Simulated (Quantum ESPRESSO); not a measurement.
# NaMgF3 (Neighborite): freezing in an unstable mode

Aim: the energy of NaMgF3 (Neighborite) along its softest mode at Γ, fitted by an even polynomial.

Calculated with Quantum ESPRESSO 7.5; DFT LDA, scalar-relativistic, plane waves, PseudoDojo norm-conserving pseudopotentials.

The database entry behind the starting cell lists a temperature of 1273 K, so it need not match the best structure at ambient conditions.

**1. The relaxed structure**

The structure is cubic, space group Pm-3m (No. 221). The conventional cell has a = 3.830 Å, b = 3.830 Å, c = 3.830 Å, α = 90.00°, β = 90.00°, γ = 90.00°. Na has 12 F at 2.71 Å nearest. Mg has 6 F at 1.91 Å nearest. Nearest to F lie 2 Mg at 1.91 Å and 4 Na at 2.71 Å. Farther neighbours and most contacts between anions are not listed.

Coordinates:

```cif
data_structure
_symmetry_space_group_name_H-M 'P 1'
_symmetry_Int_Tables_number 1
_cell_length_a 3.8297
_cell_length_b 3.8297
_cell_length_c 3.8297
_cell_angle_alpha 90.000
_cell_angle_beta 90.000
_cell_angle_gamma 90.000
_cell_volume 56.17
loop_
_atom_site_label
_atom_site_type_symbol
_atom_site_fract_x
_atom_site_fract_y
_atom_site_fract_z
_atom_site_occupancy
Na1 Na 0.00000 0.00000 0.00000 1
Mg2 Mg 0.50000 0.50000 0.50000 1
F3 F 0.50000 0.50000 0.00000 1
F4 F 0.00000 0.50000 0.50000 1
F5 F 0.50000 0.00000 0.50000 1
```

This is the cell after its relaxation at this level of theory, not the database cell from which that began.

**2. The unstable mode**

Linear response at Γ, with the sum rule, finds imaginary modes; the lowest is taken, along z where it is degenerate, and its pattern is scaled so that the atom that moves most moves by Q. Cutoff 97 Ry, k mesh 8×8×8.

What it wrote:

```text
[banners, grids, parts of the stress and lines that vanish by symmetry left out]
Program DYNMAT v.7.5
     Reading Dynamical Matrix from file g.dyn
     ...Force constants read
     ...epsilon and Z* read
     A direction for q was not specified:TO-LO splitting will be absent

     Polarizability (A^3 units)
     multiply by 0.752915 for Clausius-Mossotti correction
         4.400495    0.000000    0.000000
         0.000000    4.400495    0.000000
[...]
IR activities are in (D/A)^2/amu units

# mode   [cm-1]    [THz]      IR
    1    -64.67   -1.9387    2.8255
    2    -64.67   -1.9387    2.8255
[...]
14    592.36   17.7586    4.1775
   15    592.36   17.7586    4.1775

Electronic dielectric permittivity tensor (relative, adimensional)
[...]
... with zone-center polar mode contributions
[...]
0.000000    3.166823    0.000000
         0.000000    0.000000    3.166823

=------------------------------------------------------------------------------=
   JOB DONE.
=------------------------------------------------------------------------------=
[end of the log left out, with the tail of the file of modes that dynmat.x writes under the same name]
```

The mode has the frequency 64.7i cm⁻¹ and the mass m = Σ Mᵢ uᵢ² = 31.58 u for this scaling.

```csv
atom,x,y,z
Na1,0.000,0.000,1.000
Mg2,0.000,0.000,-0.103
F3,0.000,0.000,-0.175
F4,0.000,0.000,-0.452
F5,0.000,0.000,-0.452
```

**3. Energies along the mode**

Single points at fixed cell, with no other coordinate relaxed.

From the run at Q = 0.04 Å; the symmetric cell has -4869.8373 eV:

What it wrote:

```text
[banners, grids, parts of the stress and lines that vanish by symmetry left out]
[banner, memory and clock lines left out]
Program PWSCF v.7.5

[...]
kinetic-energy cutoff     =      97.0000  Ry
     charge density cutoff     =     388.0000  Ry
     scf convergence threshold =      1.0E-11
[...]
Exchange-correlation= SLA  PW   NOGX NOGC
                           (   1   4   0   0   0   0   0)
[...]
8 Sym. Ops. (no inversion) found
[...]
number of k points=    75
[...]
End of self-consistent calculation
[...]
highest occupied, lowest unoccupied level (ev):     1.8801    7.9691
!    total energy              =    -357.92646521 Ry
[...]
convergence has been achieved in  11 iterations
[...]
atom    1 type  1   force =     0.00000000    0.00000000    0.00053402
     atom    2 type  2   force =     0.00000000    0.00000000   -0.00006363
     atom    3 type  3   force =     0.00000000    0.00000000   -0.00007827
     atom    4 type  3   force =     0.00000000    0.00000000   -0.00019606
     atom    5 type  3   force =     0.00000000    0.00000000   -0.00019606
     Total force =     0.000610     Total SCF correction =     0.000000

     XML data file, charge density, pseudopotentials, collected wavefunctions
```

The point at Q = 0.242 Å is held back.

```csv
Q (Å),energy change (meV/cell)
0,0.00
0.04,-0.37
0.081,-1.50
0.121,-3.10
0.161,-4.91
0.202,-6.50
0.242,?
0.282,-6.58
0.323,-3.64
0.363,2.23
```

**4. The fit**

Least squares on E = a Q² + b Q⁴ + c Q⁶ gives a = -242 meV/Å², b = 2068 meV/Å⁴ and c = -754 meV/Å⁶. The minimum lies at Q = 0.247 Å, 7.3 meV a cell below the symmetric structure.

The curvature at Q = 0 is m ω² = 2a, so ω = 521.47 √(2a/m) cm⁻¹ with a in eV/Å² and m in u: 64.6i cm⁻¹, against 64.7i from linear response. At Q = 0.242 Å the fit predicts -7.26 meV.

**5. The point that was held back**

What it wrote:

```text
[banners, grids, parts of the stress and lines that vanish by symmetry left out]
[banner, memory and clock lines left out]
Program PWSCF v.7.5

[...]
kinetic-energy cutoff     =      97.0000  Ry
     charge density cutoff     =     388.0000  Ry
     scf convergence threshold =      1.0E-11
[...]
Exchange-correlation= SLA  PW   NOGX NOGC
                           (   1   4   0   0   0   0   0)
[...]
8 Sym. Ops. (no inversion) found
[...]
number of k points=    75
[...]
End of self-consistent calculation
[...]
highest occupied, lowest unoccupied level (ev):     1.8769    7.9847
!    total energy              =    -357.92697186 Ry
[...]
convergence has been achieved in  10 iterations
[...]
atom    1 type  1   force =     0.00000000    0.00000000    0.00036380
     atom    2 type  2   force =     0.00000000    0.00000000   -0.00061206
     atom    3 type  3   force =     0.00000000    0.00000000   -0.00054396
     atom    4 type  3   force =     0.00000000    0.00000000    0.00039611
     atom    5 type  3   force =     0.00000000    0.00000000    0.00039611
     Total force =     0.001057     Total SCF correction =     0.000001

     XML data file, charge density, pseudopotentials, collected wavefunctions
```

It lies at -7.26 meV, 0.01 meV from the prediction.

**6. Results**

```json
{"depth of the well": "7.3 meV a cell", "amplitude at the minimum": "0.25 Å"}
```

In words: Along this mode NaMgF3 (Neighborite) gains 7.3 meV a cell at Q = 0.25 Å, which is 0.28 times k_BT at 300 K. The curvature of the fit and the linear response differ by 0 % in frequency. Strain and the other modes were held fixed; relaxing them can only deepen the well. A depth for one cell is no transition temperature: that needs the coupling between cells.

Wall times in the study that this comes from, which may hold more runs than are used here (LDA, NaMgF3, 5 atoms, k-mesh 8×8×8, cutoff 97 Ry), on shared hosts:

| program | run | hardware | runs | wall time |
| --- | --- | --- | --- | --- |
| Quantum ESPRESSO's pw.x | SCF | 4 MPI ranks of Intel Xeon at 2.70GHz | 10 | 28 to 55 s each |
| Quantum ESPRESSO's ph.x | phonons by linear response | 4 MPI ranks of Intel Xeon at 2.70GHz | 1 | 18 min |
| Quantum ESPRESSO's dynmat.x | zone-centre modes, IR and Raman | 1 thread of Intel Xeon at 2.70GHz | 1 | 0.74 s |

Each time is that of one step. Some steps read the files of earlier runs, which need not all be listed here.

[Host names and launcher messages were left out of these logs when they were recorded.]

[Logs are printed without paths, hosts, clocks, repeated set-up lines and the standing remarks that a program may print on its own settings, such as how far it seeks lower states.]

[Hosts, paths, dates, database ids (printed as entryN), source tags and the programs' standing remarks are cut or masked in the printed files.]
